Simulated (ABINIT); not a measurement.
# TlBr (Pm-3m): RPA correlation energy against the basis, part 2 of 2

How does the RPA correlation energy of TlBr (Pm-3m) approach its basis limit?

ABINIT 10.8.3.22 (patched build); PBE and many-body steps on it, plane waves.

So far. Step 2 (Empty states on the mesh, 2×2×2 mesh, 216 bands): On this mesh the gap is 1.863 eV. Step 3 (RPA energy: 2×2×2 mesh, 40 bands, screening to 43.5 eV): Local fields lower ε∞ by 9 %. On a Γ-centred mesh this coarse the value itself is usually too large, while a short band sum pulls it down.

## Step 5: RPA energy: 2×2×2 mesh, 132 bands, screening to 108.8 eV

Level of this step: RPA screening on PBE, plane waves, norm-conserving pseudopotentials (ABINIT).

The input, run.abi:

```
acell 3*1.0 Angstrom
rprim 
  3.980000000000 0.000000000000 0.000000000000
  0.000000000000 3.980000000000 0.000000000000
  0.000000000000 0.000000000000 3.980000000000
ntypat 2
znucl 81 35
natom 2
typat 1 2
xred 
  0.000000000000 0.000000000000 0.000000000000
  0.500000000000 0.500000000000 0.500000000000
pp_dirpath "pseudos"
pseudos "Tl.upf, Br.upf"
ecut 27
ngkpt 2 2 2
nshiftk 1
shiftk 0 0 0
kptopt 1
chksymbreak 0
istwfk *1
occopt 1
irdwfk 1
optdriver 3
nband 132
ecuteps 4
inclvkb 2
awtr 1
symchi 1
gwcalctyp 1
nfreqre 0
nfreqim 8
gwrpacorr 1
indata_prefix "in"
outdata_prefix "out"
tmpdata_prefix "tmp"
```

Started as:

```console
abinit run.abi > log
```

Numbers of over 12 decimals in the logs are rounded to 6 here.

Output:

```text
.Version 10.8.3.22 of ABINIT. v10.8.2 released Aug 2026.

 Symmetries : space group Pm -3 m (#221); Bravais cP (primitive cubic)
[... echo of the input left out ...]
== DATASET  1 ==================================================================
-   mpi_nproc: 1, omp_nthreads: -1 (-1 if OMP is not activated)

--- !DatasetInfo
iteration_state: {dtset: 1, }
dimensions: {natom: 2, nkpt: 4, mband: 132, nsppol: 1, nspinor: 1, nspden: 1, mpw: 2897, }
cutoff_energies: {ecut:  27.0, pawecutdg:  -1.0, }
[...]
[... chi0 elements left out ...]
  [... further frequencies ...]

 For q-point:  0.000010 0.000020 0.000030
  dielectric constant =  16.0398
  dielectric constant without local fields =  18.2081

  Average fulfillment of the sum rule on Im[epsilon] for q-point    1 :    104.46  [%]
[... wings left out ...]
  q-point number  2        q = ( 0.500000, 0.000000, 0.000000) [r.l.u.]
--------------------------------------------------------------------------------
[... chi0 elements left out ...]
  [... further frequencies ...]

  Average fulfillment of the sum rule on Im[epsilon] for q-point    2 :    121.30  [%]

 [... 2 further q-points ...]
```

The job ended after 14 s (1 MPI rank of Arm Neoverse V2, shared host; peak memory 0.22 GiB).

This step gave:

| Item | Value |
| --- | --- |
| ε∞ with local fields, on this mesh, along the program's q direction | 16.04 |
| the same without local fields | 18.21 |
| plasma frequency | 20.91 eV |
| plane waves in the screening matrix | 171 |
| RPA correlation energy | -22.51 eV |

## Step 6: RPA energy: 2×2×2 mesh, 198 bands, screening to 144.2 eV

run.abi: that of step 5 with these lines changed.

```diff
@@ -24,4 +24,4 @@
 optdriver 3
-nband 132
-ecuteps 4
+nband 198
+ecuteps 5.3
 inclvkb 2
```

Started as:

```console
abinit run.abi > log
```

Output:

```text
.Version 10.8.3.22 of ABINIT. v10.8.2 released Aug 2026.

 Symmetries : space group Pm -3 m (#221); Bravais cP (primitive cubic)
[... echo of the input left out ...]
== DATASET  1 ==================================================================
-   mpi_nproc: 1, omp_nthreads: -1 (-1 if OMP is not activated)

--- !DatasetInfo
iteration_state: {dtset: 1, }
dimensions: {natom: 2, nkpt: 4, mband: 198, nsppol: 1, nspinor: 1, nspden: 1, mpw: 2897, }
cutoff_energies: {ecut:  27.0, pawecutdg:  -1.0, }
[...]
[... chi0 elements left out ...]
  [... further frequencies ...]

 For q-point:  0.000010 0.000020 0.000030
  dielectric constant =  16.0382
  dielectric constant without local fields =  18.2128

  Average fulfillment of the sum rule on Im[epsilon] for q-point    1 :    119.97  [%]
[... wings left out ...]
  q-point number  2        q = ( 0.500000, 0.000000, 0.000000) [r.l.u.]
--------------------------------------------------------------------------------
[... chi0 elements left out ...]
  [... further frequencies ...]

  Average fulfillment of the sum rule on Im[epsilon] for q-point    2 :    135.44  [%]

 [... 2 further q-points ...]
```

Run time: 29 s. Hardware: 1 MPI rank; peak memory 0.3 GiB.

This step gave:

- ε∞ with local fields, on this mesh, along the program's q direction: 16.04
- the same without local fields: 18.21
- plasma frequency: 20.91 eV
- plane waves in the screening matrix: 251
- RPA correlation energy: -26.21 eV

## Step 7: RPA energy: 2×2×2 mesh, 76 bands, screening to 136.1 eV, 14 frequencies

run.abi: that of step 6 with these lines changed.

```diff
@@ -24,4 +24,4 @@
 optdriver 3
-nband 198
-ecuteps 5.3
+nband 76
+ecuteps 5
 inclvkb 2
@@ -31,3 +31,3 @@
 nfreqre 0
-nfreqim 8
+nfreqim 14
 gwrpacorr 1
```

Started as:

```console
abinit run.abi > log
```

Output:

```text
.Version 10.8.3.22 of ABINIT. v10.8.2 released Aug 2026.

 Symmetries : space group Pm -3 m (#221); Bravais cP (primitive cubic)
[... echo of the input left out ...]
== DATASET  1 ==================================================================
-   mpi_nproc: 1, omp_nthreads: -1 (-1 if OMP is not activated)

--- !DatasetInfo
iteration_state: {dtset: 1, }
dimensions: {natom: 2, nkpt: 4, mband: 76, nsppol: 1, nspinor: 1, nspden: 1, mpw: 2897, }
cutoff_energies: {ecut:  27.0, pawecutdg:  -1.0, }
[...]
[... chi0 elements left out ...]
  [... further frequencies ...]

 For q-point:  0.000010 0.000020 0.000030
  dielectric constant =  15.9903
  dielectric constant without local fields =  18.1910

  Average fulfillment of the sum rule on Im[epsilon] for q-point    1 :     78.50  [%]
[... wings left out ...]
  q-point number  2        q = ( 0.500000, 0.000000, 0.000000) [r.l.u.]
--------------------------------------------------------------------------------
[... chi0 elements left out ...]
  [... further frequencies ...]

  Average fulfillment of the sum rule on Im[epsilon] for q-point    2 :     96.64  [%]

 [... 2 further q-points ...]
```

The job ended after 17 s (1 MPI rank; peak memory 0.17 GiB).

This step gave:

| Item | Value |
| --- | --- |
| ε∞ with local fields, on this mesh, along the program's q direction | 15.99 |
| the same without local fields | 18.19 |
| plasma frequency | 20.91 eV |
| plane waves in the screening matrix | 251 |
| RPA correlation energy | -18.01 eV |

## Step 8: The rungs together

Times are wall times on 1 MPI rank of Arm Neoverse V2, shared host, good to a factor of about two.

```
bands  cutoff (eV)  plane waves  frequencies  E_c (eV/atom)   time
   40         43.5           33            8         -4.774  3.3 s
   76         70.7           81            8         -8.234  5.8 s
  132        108.8          171            8        -11.253   14 s
  198        144.2          251            8        -13.107   29 s
   76        136.1          251           14         -9.004   17 s
```

## Step 9: What came out

```yaml
2x2x2_mesh_40_bands_screening_to_43p5_ev: -4.774 eV/atom
2x2x2_mesh_76_bands_screening_to_70p7_ev: -8.234 eV/atom
2x2x2_mesh_132_bands_screening_to_108p8_ev: -11.253 eV/atom
2x2x2_mesh_198_bands_screening_to_144p2_ev: -13.107 eV/atom
limit_by_the_two_highest_rungs: -16.63 eV/atom
```

**Reading.** Rows off the diagonal of bands and cutoff are checks and stay out of the ladder. The energy is still falling: −1.854 eV/atom over the last rung. A line in cutoff^(−3/2) puts the limit near -16.63 eV/atom, 27 % beyond the top rung; the pair below gives -14.57, so the estimate is rough. The value holds the valence electrons of these pseudopotentials alone, on one mesh; differences between structures converge far faster than the total.

[Paths, hosts, dates, memory and timing lines, banners, echoed tables and standing remarks are left out of the program output.]

[Logs are printed without paths, hosts, clocks, repeated set-up lines and the standing remarks that a program may print on its own settings, such as how far it seeks lower states.]

[Runs of the session that timed out or met a known fault of the program may be left out.]

[Hosts, paths, dates, database ids (printed as entryN), source tags and the programs' standing remarks are cut or masked in the printed files.]

[G0W0 gaps are taken among the corrected bands and points alone; a level outside them can change the order at an edge.]

[Where the unnamed code stands beside ABINIT at settings called matched, ABINIT's density can come from a denser mesh and the files from another edition; pairs whose starting gaps differed by over 0.03 eV were left out, so agreement reads better than it is.]
